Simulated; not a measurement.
# AlRu (Pm-3m): energy less the reference against strain, fitted and tested on a withheld row

System: AlRu (Pm-3m), 1 Al and 1 Ru in the cell. From the study “AlRu (Pm-3m) under uniaxial strain along [001]”.

Method: DFT PBEsol, scalar-relativistic, plane waves, PAW; PAW set soft_1. Settings shared by all rows: cutoff 420 eV. The runs are without spin polarisation, although the cell has an odd electron count. The PAW files were made for PBE; the program adapts parts of them to the functional of the run, but their partial waves stay those of PBE, an approximation that was not tested in this session. Only the zone centre was solved, so an instability at another wavevector cannot show here.

Stress is positive in compression; energies are extrapolated to zero smearing, and E0 is that at rest; the edges not held and the atoms are relaxed in each cell; all runs use 16×16×16 k points and Methfessel-Paxton smearing of 0.2 eV.

The table, with one value held back:

```tsv
strain (%)	energy less the reference (meV/atom)
-4	16.85
-3	9.23
-2	4.01
-1	0.98
0	0.00
1	?
2	3.67
3	8.06
4	13.98
```

Fit the rows given and predict the energy less the reference at strain = 1 %.

**Law.** Counted from rest, the energy starts with the square of the strain, and a cubic term holds the first anharmonic part. In symbols, E = c2 x² + c3 x³, x in %, with energy less the reference in meV/atom.

**Fit.** Least squares on 7 rows gives c2 = 0.96261 and c3 = -0.022293.

```tsv
strain (%)	computed	fit	computed − fit
-4	16.85	16.829	0.021
-3	9.23	9.265	-0.035
-2	4.01	4.029	-0.019
-1	0.98	0.985	-0.005
2	3.67	3.672	-0.002
3	8.06	8.062	-0.002
4	13.98	13.975	0.005
```

The cubic term is negative, so stretching costs less than compression of the same size.

**Prediction.** At strain = 1 % the law predicts 0.940 meV/atom. The computed value is 0.94 meV/atom, within one unit of its last digit of the prediction. The row lies between fitted rows, so this is an interpolation. The miss is of the size of the rounding of the printed values.

Wall times in the study that this comes from, which may hold more runs than are used here (PBEsol, AlRu, 2 atoms, cutoff 420 eV), all on 4 threads of Intel Xeon Platinum 8488C (Sapphire Rapids), shared host:

| run | k-mesh | runs | wall time |
| --- | --- | --- | --- |
| cell relaxation | 14×14×14 | 1 | 2.4 s |
| cell relaxation | 16×16×16 | 9 | 2.8 to 6.6 s each |
| DFPT phonons | 16×16×16 | 9 | 7.7 to 20 s each |

[Logs are printed without paths, hosts, clocks, repeated set-up lines and the standing remarks that a program may print on its own settings, such as how far it seeks lower states.]

[Hosts, paths, dates, database ids (printed as entryN), source tags and the programs' standing remarks are cut or masked in the printed files.]
